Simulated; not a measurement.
# CoO (model structure) sheet: optical absorption

Wanted: the polarisability per area and the absorbance of a CoO (model structure) sheet. The structure is a model built here, which may or may not match a known phase.

Calculated with an electronic-structure code; DFT, PBE+U, plane-wave PAW, default files, scalar-relativistic, independent-particle optical response without local fields.

**1. Set-up**

The cell holds 4 atoms: 2 Co and 2 O. Its edges and angles: a = 3.073 Å, b = 3.073 Å, c = 27.795 Å, α = 90.0°, β = 90.0°, γ = 90.0°. All S replaced by O in a single layer of CoS. Vacuum lies along c. The height across the vacuum is the one that the program set for its solve, not the one typed.

**2. Relaxation**

The structure was built or cut out here, so it is relaxed before any spectrum is computed.

This step: DFT, PBE+U, plane-wave PAW, default files, scalar-relativistic, relaxation.

The input, input.yaml:

```yaml
crystal:
  lattice:
    - [3.07281044, 0.0, 0.0]
    - [0.0, 3.07281044, 0.0]
    - [0.0, 0.0, 18.35510495]
  atoms:
    - { symbol: Co, position: [0.5, 0.0, 0.5], spin: 2.0 }
    - { symbol: Co, position: [0.0, 0.5, 0.5], spin: 2.0 }
    - { symbol: O, position: [0.0, 0.0, 0.55440588] }
    - { symbol: O, position: [0.5, 0.5, 0.44559412] }
  periodic: [true, true, false]
magnetization:
  spin_polarized: true
kpoints:
  mp_grid: { grid: [9, 9, 1] }
scf:
  occupations: { method: fermi_dirac, width: 0.05 }
hamiltonian:
  xc: pbe
  pseudopotentials: { kind: paw }
  hubbard: [{ species: Co, l: d, u_eff: 3.3 }]
output:
  forces: true
  stress: true
relax:
  f_tol: 0.02
  max_steps: 50
  cell: {}
```

Started as:

```sh
$ dft run input.yaml --threads 4 --pin off --max-ram 8192MiB --backend cpu --events-out ev --progress --plain --runs-dir out
```

Numbers of over 12 decimals in the logs are rounded to 6 here.

Output:

```text
Warning: crystal.periodic: the lattice vector that does not repeat stood 0.000° off the slab's normal, 18.355 Å along it as the deck builds it. The run solves the slab on a vector along the normal, 27.795 Å long, with every atom where it was (on the deck's vector they left 16.36 Å outside them, and the widest stretch free of ions among them is 1.00 Å). A fractional position that the run reports is one of the run's ce [...]
crystal.periodic: the lattice vector that does not repeat stood 0.000° off the slab's normal, 18.355 Å along it as the deck builds it. The run solves the slab on a vector along the normal, 27.795 Å long, with every atom where it was (on the deck's vector they left 16.36 Å outside them, and the widest stretch free of ions among them is 1.00 Å). A fractional position that the run reports is one of the run's cell, which [...]
Co: projections on atomic orbitals take those of the free atom [Ne] 3s2 3p6 3d7 4s2, of charge +0.00 (hamiltonian.pseudopotentials.projection_atoms); the dataset's partial waves leave at most 1.4e-6 of an orbital's norm unspanned inside its sphere
O: projections on atomic orbitals take those of the free atom [He] 2s2 2p4, of charge +0.00 (hamiltonian.pseudopotentials.projection_atoms); the dataset's partial waves leave at most 1.9e-8 of an orbital's norm unspanned inside its sphere
Engine: dft, x86_64-unknown-linux-gnu
Pseudopotentials: kind: paw
Pseudopotential: Co, paw, valence charge 17, recommended cutoff 420 eV (normal), Co.paw
Pseudopotential: O, paw, valence charge 6, recommended cutoff 420 eV (normal), O.paw
Functional definition: PBE
  parameter kappa = 0.804
  parameter beta = 0.066725
  exchange = pbe_x(kappa = kappa, mu = beta*pi^2/3)
  correlation = pbe_c(beta = beta)
Crystal: 4 atoms, lattice volume = 262.440 Å³
Basis set: ecut = 420 eV, 5133 PW (Γ), exchange–correlation on 48×48×384 points (8 copies of the dense FFT grid, shifted against one another)
Bands: 30, of which v1, the nominal top of the filled ones, is band 23 counted from 1 (22 counted from 0)
Symmetry: 16 space group operations
Space group: P4/nmm (ITA 129), of the structure as read, at distance tolerance 6.4e-5 Å
Magnetic group: BNS 129.411 (UNI 1071), of the structure as read, at distance tolerance 6.4e-5 Å
k-points: 15 of 81
Non-local potential: Co, projectors of the file, l = 0: 3, l = 1: 2, l = 2: 3, l = 3: 1
Non-local potential: O, projectors of the file, l = 0: 2, l = 1: 2, l = 2: 1
PAW form: soft (Blöchl's): semilocal exchange-correlation on the pseudo side does not see the compensation charge
PAW one-centre angular grid: Co, 590 points (default); XC on 64 Gauss nodes
PAW one-centre angular grid: O, 110 points (default); XC on 64 Gauss nodes
Initial density: superposition of atomic densities (neutral atoms: chi_scale 0, normalization atom)
Starting moments: Σ|m| = 4 μB on 2 of 4 sites
Initial wavefunctions: pseudopotential atomic-orbital guess
Functional: x = pbe(κ = 0.804, μ = 0.219515), c = pbe(β = 0.066725)
SCF iter   1: F=—  HF=-11377.814726 eV  |F-HF|=—  |Δ(HF+E_count)|=         —  Δρ=4.40e-2 (↑4.40e-2 ↓3.32e-2)  dr2=5.73e0  dr2_m=2.36e0  M=5.346 μB ∫|m|=5.360 μB  β_m=1.00  ethr=3.10e-3  ⟨swp⟩=16.5  Hψ=7448  notcnv=0
preconditioner: auto → none  [metal: Δε(μ)=0.052 eV  Ē_g=12.141 eV  σ=0.050 eV  W_gap=0.25  n_scr=18 (ndim 8)  ℏωp=12.6 eV  f_vac=0.818  D(μ)=4.20/eV (n_scr^D=14)  sad-step TF]
SCF iter   2: F=—  HF=-11376.752848 eV  |F-HF|=—  |Δ(HF+E_count)|=    1.06e0  Δρ=1.77e-2 (↑1.05e-2 ↓1.77e-2)  dr2=1.57e0  dr2_m=2.09e-1  M=4.951 μB ∫|m|=4.984 μB  β_m=0.30  ethr=3.10e-3  ⟨swp⟩=3.5  Hψ=2212  notcnv=0  defer=49
SCF iter   3: F=—  HF=-11376.590691 eV  |F-HF|=—  |Δ(HF+E_count)|=   1.62e-1  Δρ=1.06e-2 (↑8.79e-3 ↓1.06e-2)  dr2=7.09e-1  dr2_m=3.21e-2  M=5.280 μB ∫|m|=5.320 μB  β_m=1.00  ethr=3.10e-3  ⟨swp⟩=4.7  Hψ=2193  notcnv=0  defer=51
SCF iter   4: F=—  HF=-11376.627018 eV  |F-HF|=—  |Δ(HF+E_count)|=   3.63e-2  Δρ=8.71e-3 (↑7.01e-3 ↓8.71e-3)  dr2=1.04e-1  dr2_m=8.51e-2  M=5.004 μB ∫|m|=5.056 μB  β_m=0.30  ethr=1.54e-3  ⟨swp⟩=3.4  Hψ=1808  notcnv=0  defer=49
SCF iter   5: F=—  HF=-11376.742623 eV  |F-HF|=—  |Δ(HF+E_count)|=   1.16e-1  Δρ=4.97e-3 (↑2.12e-3 ↓4.97e-3)  dr2=1.23e-2  dr2_m=2.60e-2  M=5.066 μB ∫|m|=5.119 μB  β_m=1.00  ethr=2.27e-4  ⟨swp⟩=4.1  Hψ=2303  notcnv=0  defer=50
SCF iter   6: F=—  HF=-11376.840731 eV  |F-HF|=—  |Δ(HF+E_count)|=   9.81e-2  Δρ=2.05e-3 (↑5.71e-4 ↓2.05e-3)  dr2=4.67e-3  dr2_m=2.06e-3  M=5.081 μB ∫|m|=5.137 μB  β_m=1.00  ethr=2.67e-5  ⟨swp⟩=3.9  Hψ=2233  notcnv=0  defer=50
SCF iter   7: F=—  HF=-11376.902000 eV  |F-HF|=—  |Δ(HF+E_count)|=   6.13e-2  Δρ=1.62e-3 (↑8.42e-4 ↓1.62e-3)  dr2=2.16e-3  dr2_m=2.25e-3  M=5.126 μB ∫|m|=5.182 μB  β_m=1.00  ethr=1.01e-5  ⟨swp⟩=3.6  Hψ=2088  notcnv=0  defer=50
SCF iter   8: F=—  HF=-11376.945763 eV  |F-HF|=—  |Δ(HF+E_count)|=   4.38e-2  Δρ=6.46e-4 (↑6.09e-4 ↓6.46e-4)  dr2=7.56e-4  dr2_m=7.70e-4  M=5.157 μB ∫|m|=5.213 μB  β_m=1.00  ethr=4.71e-6  ⟨swp⟩=3.0  Hψ=2048  notcnv=0  defer=51
SCF iter   9: F=—  HF=-11376.976697 eV  |F-HF|=—  |Δ(HF+E_count)|=   3.09e-2  Δρ=2.11e-3 (↑1.53e-3 ↓2.11e-3)  dr2=3.90e-3  dr2_m=6.74e-3  M=5.250 μB ∫|m|=5.304 μB  β_m=1.00  ethr=1.64e-6  ⟨swp⟩=3.5  Hψ=2196  notcnv=0  defer=51
SCF iter  10: F=—  HF=-11376.997231 eV  |F-HF|=—  |Δ(HF+E_count)|=   2.05e-2  Δρ=1.43e-3 (↑1.05e-3 ↓1.43e-3)  dr2=3.40e-3  dr2_m=2.79e-3  M=5.313 μB ∫|m|=5.366 μB  β_m=1.00  ethr=1.64e-6  ⟨swp⟩=3.3  Hψ=2018  notcnv=0  defer=51
SCF iter  11: F=—  HF=-11377.013440 eV  |F-HF|=—  |Δ(HF+E_count)|=   1.62e-2  Δρ=1.65e-3 (↑1.24e-3 ↓1.65e-3)  dr2=5.56e-3  dr2_m=2.91e-3  M=5.378 μB ∫|m|=5.429 μB  β_m=1.00  ethr=1.64e-6  ⟨swp⟩=3.0  Hψ=1766  notcnv=0  defer=51
SCF iter  12: F=—  HF=-11377.027848 eV  |F-HF|=—  |Δ(HF+E_count)|=   1.44e-2  Δρ=2.36e-3 (↑1.25e-3 ↓2.36e-3)  dr2=2.19e-2  dr2_m=2.61e-3  M=5.332 μB ∫|m|=5.384 μB  β_m=0.30  ethr=1.64e-6  ⟨swp⟩=4.0  Hψ=2590  notcnv=0  defer=51
SCF iter  13: F=—  HF=-11377.031992 eV  |F-HF|=—  |Δ(HF+E_count)|=   4.14e-3  Δρ=8.85e-4 (↑8.85e-4 ↓7.44e-4)  dr2=9.64e-4  dr2_m=1.19e-3  M=5.405 μB ∫|m|=5.456 μB  β_m=1.00  ethr=1.64e-6  ⟨swp⟩=3.5  Hψ=2356  notcnv=0  defer=52
SCF iter  14: F=—  HF=-11377.037489 eV  |F-HF|=—  |Δ(HF+E_count)|=   5.50e-3  Δρ=1.68e-3 (↑1.23e-3 ↓1.68e-3)  dr2=3.42e-3  dr2_m=4.31e-3  M=5.479 μB ∫|m|=5.529 μB  β_m=1.00  ethr=1.64e-6  ⟨swp⟩=3.2  Hψ=1955  notcnv=0  defer=52
[...]
SCF iter  10: F=—  HF=-11381.782065 eV  |F-HF|=—  |Δ(HF+E_count)|=   1.18e-1  Δρ=2.81e-3 (↑2.75e-3 ↓2.81e-3)  dr2=5.86e-2  dr2_m=5.21e-5  M=6.000 μB ∫|m|=6.055 μB  β_m=0.30  ethr=9.39e-5  ⟨swp⟩=2.3  Hψ=1573  notcnv=0  defer=29
Mixer restart at iter 10: flushing history
spin-set hold released at iteration 10 (site moments contracting): the magnetisation degrees of freedom join the quasi-Newton model from the next iteration; the mixer history was flushed
SCF iter  11: F=—  HF=-11381.841527 eV  |F-HF|=—  |Δ(HF+E_count)|=   5.95e-2  Δρ=1.92e-3 (↑1.76e-3 ↓1.92e-3)  dr2=1.24e-2  dr2_m=1.63e-4  M=6.000 μB ∫|m|=6.052 μB  β_m=0.48  ethr=9.39e-5  ⟨swp⟩=2.9  Hψ=1758  notcnv=0  defer=29
SCF iter  12: F=—  HF=-11381.912211 eV  |F-HF|=—  |Δ(HF+E_count)|=   7.07e-2  Δρ=2.70e-3 (↑1.52e-3 ↓2.70e-3)  dr2=5.99e-2  dr2_m=1.52e-3  M=6.000 μB ∫|m|=6.052 μB  β_m=0.43  ethr=2.70e-5  ⟨swp⟩=2.7  Hψ=2091  notcnv=0  defer=29
SCF iter  13: F=—  HF=-11381.914039 eV  |F-HF|=—  |Δ(HF+E_count)|=   1.83e-3  Δρ=3.77e-4 (↑3.11e-4 ↓3.77e-4)  dr2=1.79e-4  dr2_m=3.92e-4  M=6.000 μB ∫|m|=6.048 μB  β_m=0.47  ethr=2.70e-5  ⟨swp⟩=2.9  Hψ=2072  notcnv=0  defer=29
SCF iter  14: F=—  HF=-11381.914114 eV  |F-HF|=—  |Δ(HF+E_count)|=   7.46e-5  Δρ=2.46e-4 (↑1.87e-4 ↓2.46e-4)  dr2=5.69e-5  dr2_m=1.65e-4  M=6.000 μB ∫|m|=6.048 μB  β_m=0.67  ethr=3.89e-7  ⟨swp⟩=3.8  Hψ=2268  notcnv=0  defer=29
SCF iter  15: F=—  HF=-11381.914185 eV  |F-HF|=—  |Δ(HF+E_count)|=   7.09e-5  Δρ=3.42e-5 (↑3.42e-5 ↓2.98e-5)  dr2=4.50e-6  dr2_m=2.49e-6  M=6.000 μB ∫|m|=6.047 μB  β_m=0.83  ethr=1.24e-7  ⟨swp⟩=3.0  Hψ=1853  notcnv=0  defer=29
SCF iter  16: F=—  HF=-11381.914185 eV  |F-HF|=—  |Δ(HF+E_count)|=   3.07e-7  Δρ=1.36e-5 (↑1.36e-5 ↓6.56e-6)  dr2=3.02e-7  dr2_m=3.50e-7  M=6.000 μB ∫|m|=6.047 μB  β_m=0.92  ethr=9.78e-9  ⟨swp⟩=3.2  Hψ=1774  notcnv=0  defer=29
SCF iter  17: F=-11381.914185 eV  HF=-11381.914185 eV  |F-HF|=2.70e-8  |Δ(HF+E_count)|=   1.63e-7  Δρ=2.89e-6 (↑2.89e-6 ↓1.50e-6)  dr2=2.42e-8  dr2_m=8.78e-9  M=6.000 μB ∫|m|=6.047 μB  ethr=2.17e-10  ⟨swp⟩=3.8  Hψ=2401  notcnv=0
SCF 1 converged in 17 iterations: F = -11381.914185 eV  dr2 = 2.42e-8
Symmetry: 4 space group operations
k-points: 25 of 81 (time reversal used)
Initial density: read from a saved state, or passed on in memory by an earlier SCF of this step, an earlier step, the calling program or the single point that the run made first
Initial wavefunctions: those read from a saved state, or passed on in memory by an earlier step or the calling program
iter 1 solved again at ethr=5.26e-11 eV; its pass at ethr=2.17e-6 eV (dr2=2.42e-8 eV) is discarded
SCF iter   1: F=—  HF=-11381.914185 eV  |F-HF|=—  |Δ(HF+E_count)|=         —  Δρ=2.92e-6 (↑2.92e-6 ↓1.51e-6)  dr2=2.41e-8  dr2_m=9.16e-9  M=6.000 μB ∫|m|=6.047 μB  ethr=5.26e-11  ⟨swp⟩=1.6  Hψ=8487  notcnv=0
preconditioner: auto → Resta (q_TF=auto, 1.878 Å⁻¹)  ε∞=2.0  [insulator: Δε(μ)=1.628 eV  Ē_g=9.659 eV  σ=0.050 eV  W_gap=1.00  n_scr=52 (ndim 8)  ℏωp=9.8 eV  f_vac=0.848  D(μ)=0.00/eV (n_scr^D=0)  ε∞_Penn≈2.0  vacuum switching on, ρ_ref=6.8e-3 e/Å³]
spin=Collinear: Resta preconditioning applied to the charge; magnetization (m = ρ↑ − ρ↓) channel mixes plain (no charge-response kernel on spin).
SCF iter   2: F=-11381.914185 eV  HF=-11381.914185 eV  |F-HF|=4.65e-9  |Δ(HF+E_count)|=   1.38e-7  Δρ=1.83e-6 (↑1.26e-6 ↓1.83e-6)  dr2=2.51e-8  dr2_m=4.35e-9  M=6.000 μB ∫|m|=6.047 μB  ethr=2.17e-10  ⟨swp⟩=3.0  Hψ=6687  notcnv=0
k-points: 25 of 81
iter 1 solved again at ethr=5.26e-11 eV; its pass at ethr=2.17e-6 eV (dr2=2.42e-8 eV) is discarded
SCF iter   1: F=—  HF=-11381.914185 eV  |F-HF|=—  |Δ(HF+E_count)|=         —  Δρ=2.92e-6 (↑2.92e-6 ↓1.51e-6)  dr2=2.41e-8  dr2_m=9.16e-9  M=6.000 μB ∫|m|=6.047 μB  ethr=5.26e-11  ⟨swp⟩=1.6  Hψ=8504  notcnv=0
spin=Collinear: Resta preconditioning applied to the charge; magnetization (m = ρ↑ − ρ↓) channel mixes plain (no charge-response kernel on spin).
SCF iter   2: F=—  HF=-11381.914184 eV  |F-HF|=—  |Δ(HF+E_count)|=   1.42e-6  Δρ=1.81e-5 (↑4.25e-6 ↓1.81e-5)  dr2=7.44e-7  dr2_m=2.23e-7  M=6.000 μB ∫|m|=6.047 μB  ethr=2.17e-6  ⟨swp⟩=1.0  Hψ=5269  notcnv=0
SCF iter   3: F=—  HF=-11381.914185 eV  |F-HF|=—  |Δ(HF+E_count)|=   1.42e-6  Δρ=2.03e-6 (↑2.03e-6 ↓1.93e-6)  dr2=4.58e-8  dr2_m=4.81e-10  M=6.000 μB ∫|m|=6.047 μB  ethr=2.17e-10  ⟨swp⟩=2.0  Hψ=3770  notcnv=0
SCF iter   4: F=-11381.914185 eV  HF=-11381.914185 eV  |F-HF|=1.76e-10  |Δ(HF+E_count)|=   7.43e-9  Δρ=1.51e-7 (↑7.90e-8 ↓1.51e-7)  dr2=1.31e-10  dr2_m=3.27e-11  M=6.000 μB ∫|m|=6.047 μB  ethr=1.26e-10  ⟨swp⟩=1.0  Hψ=3221  notcnv=0
a single-point calculation of the run's input, under the relaxation's own `scf.mixing.negative_modes` where the relaxation goes by `scf.lower_state_search: light` itself or types `scf.max_iter`, was made at the relaxed geometry, from the atoms, in 23 SCF iterations in all. It converged +0.0 meV from the relaxation's final energy, with moments (2.52, 2.52, 0.22, 0.22 Bohr magnetons, atom by atom), which does not count as lower, and the relaxation's result stands. No further magnetic order was relaxed to its end, and one can end lower (see `relax.adjacent_minimum`).
SCF converged after 8 iterations
an eigenvalue changed by more than its tolerance at an iteration that met the thresholds in force, so the SCF went on 1 time: the last check found none over its tolerance
Magnetization: 6.0000 μB (26.0000 up, 20.0000 down)
Absolute magnetization: 6.0427 μB (∫|ρ↑−ρ↓|, with the PAW one-centre terms)
Spin contamination: 0.0092 ħ² per cell (⟨S²⟩ above its minimum at these occupations)
Per-site moments (μB) at R_I (Å): [(2.519961, 0.832268), (2.519961, 0.832268), (0.224010, 0.832268), (0.224010, 0.832268)]
Free energy (F): -11381.914185 eV
Harris-Foulkes:  -11381.914185 eV  (|F-HF|=4.73e-11)
Internal energy: -11381.914185 eV  (E = F + TS)
E sigma→0 (E₀):  -11381.914185 eV
Entropy (-TS):   -0.000000 eV (-0.000 meV/atom)
Fermi energy:    -4.191281 eV
--- Per-component energies (eV) ---
  E_band       = -1478.320356
  E_kinetic    = 1230.934058
  E_local      = -86171.642778  (includes V_loc(G=0)·N_el)
  E_nonlocal   = 1025.447695
  E_hartree    = 42048.903379
  E_xc         = -455.528289
  E_vxc        = -584.936880  (∫ρ·V_xc dr)
  E_hubbard    = 1.166508  (on-site DFT+U / exact-exchange correction)
  E_vhub       = -21.612757  (the Hubbard potential's part of the band-sum identity)
  E_paw        = -3352.306708  (= ΣΔE_a)
  E_vpaw       = -1054.321665  (= ΣTr[D̂ρ^β])
  E_aug_tail   = 0.005109  (compensation charges beyond the density's cutoff)
  E_ewald      = 34291.106840
  E_smearing   = -0.000000  (= −TS)
  E_closure    = 0.000000  (closes the sum)
  Σ components = -11381.914185   (vs F -11381.914185, Δ=0.00e0)
--- Forces (eV/Å), atoms counted from 1 ---
  atom   1  Co    -0.00000000    -0.00000000    -0.00000000
  atom   2  Co     0.00000000    -0.00000000     0.00000000
  atom   3  O     -0.00000000     0.00000000     0.00043477
  atom   4  O      0.00000000     0.00000000    -0.00043477
  max |Σ_I F_I| component: 1.39e-17 eV/Å
--- 2D stress c σ (N/m, compression-positive) ---
        0.002502       0.000000       0.000000
        0.000000       0.002502       0.000000
        0.000000       0.000000       0.000000
  P = ½ c Tr σ = 0.0025 N/m
--- Relaxed structure (16 steps of the walk, 16 accepted, 4 SCFs on fresh bases) ---
  F+E_penalty+E_count = -11381.91418534 eV   max|allowed force component| = 4.348e-4 eV/Å   (the final SCF, on the basis selected at the relaxed cell)
  cell:  # Å, volume = 432.0300 Å³
    - [3.942553, 0, 0]
    - [0, 3.942553, 0]
    - [0, 0, 27.794503]
  atoms:
    - { symbol: Co, position: [0.500000, 0, 0.330193] }
    - { symbol: Co, position: [0, 0.500000, 0.330193] }
    - { symbol: O, position: [0, 0, 0.345662] }
    - { symbol: O, position: [0.500000, 0.500000, 0.314724] }
```

The job ended after 2.2 min (4 threads of Intel Xeon Platinum 8488C (Sapphire Rapids), shared host; peak memory 1.9 GiB; 8.4 min of CPU time).

With the open boundary the program solves in a cell lengthened to 27.8 Å along the normal; volumes below are of that cell.

The steps of the relaxation:

```csv
step,energy less that of the first step (eV),largest force component (eV/Å),volume (Å³)
1,0.0000,5.2307,262.44
2,-1.8094,2.4713,286.40
3,-2.9711,0.3556,313.77
4,-3.5050,0.2094,343.12
5,-3.5466,0.3028,357.18
6,-3.5542,0.1826,357.17
7,-3.5605,0.0017,355.39
8,-3.5604,0.0001,355.58
9*,-4.1704,0.0057,355.58
10,-4.5243,0.0431,379.54
11,-4.7300,0.1146,410.93
12,-4.7336,0.0569,421.53
13,-4.7366,0.0222,419.84
14,-4.7365,0.0002,420.00
15*,-4.8451,0.0069,420.00
16,-4.8552,0.0066,427.79
17,-4.8551,0.0017,431.42
18*,-4.8609,0.0014,431.42
19,-4.8607,0.0004,432.03
20*,-4.8609,0.0004,432.03
20*,-4.8609,0.0004,432.03
```

Relaxation steps marked * repeat the geometry before them on a plane-wave basis chosen anew for their cell, so energy and pressure can jump there.

```csv
cell as run,before,after,change
a (Å),3.073,3.943,+28.3 %
b (Å),3.073,3.943,+28.3 %
```

The atoms that moved most (Å, along periodic axes as changes of fractional coordinates times the final cell, across vacuum about the mean position):

```csv
atom,dx,dy,dz,length
O4,0.000,0.000,0.569,0.569
O3,0.000,0.000,-0.569,0.569
```

The relaxation ends with a largest force component of 4.4e-4 eV/Å.

[end of part 1 of 2]

[Logs are printed without paths, hosts, clocks, repeated set-up lines and the standing remarks that a program may print on its own settings, such as how far it seeks lower states.]

[Hosts, paths, dates, database ids (printed as entryN), source tags and the programs' standing remarks are cut or masked in the printed files.]
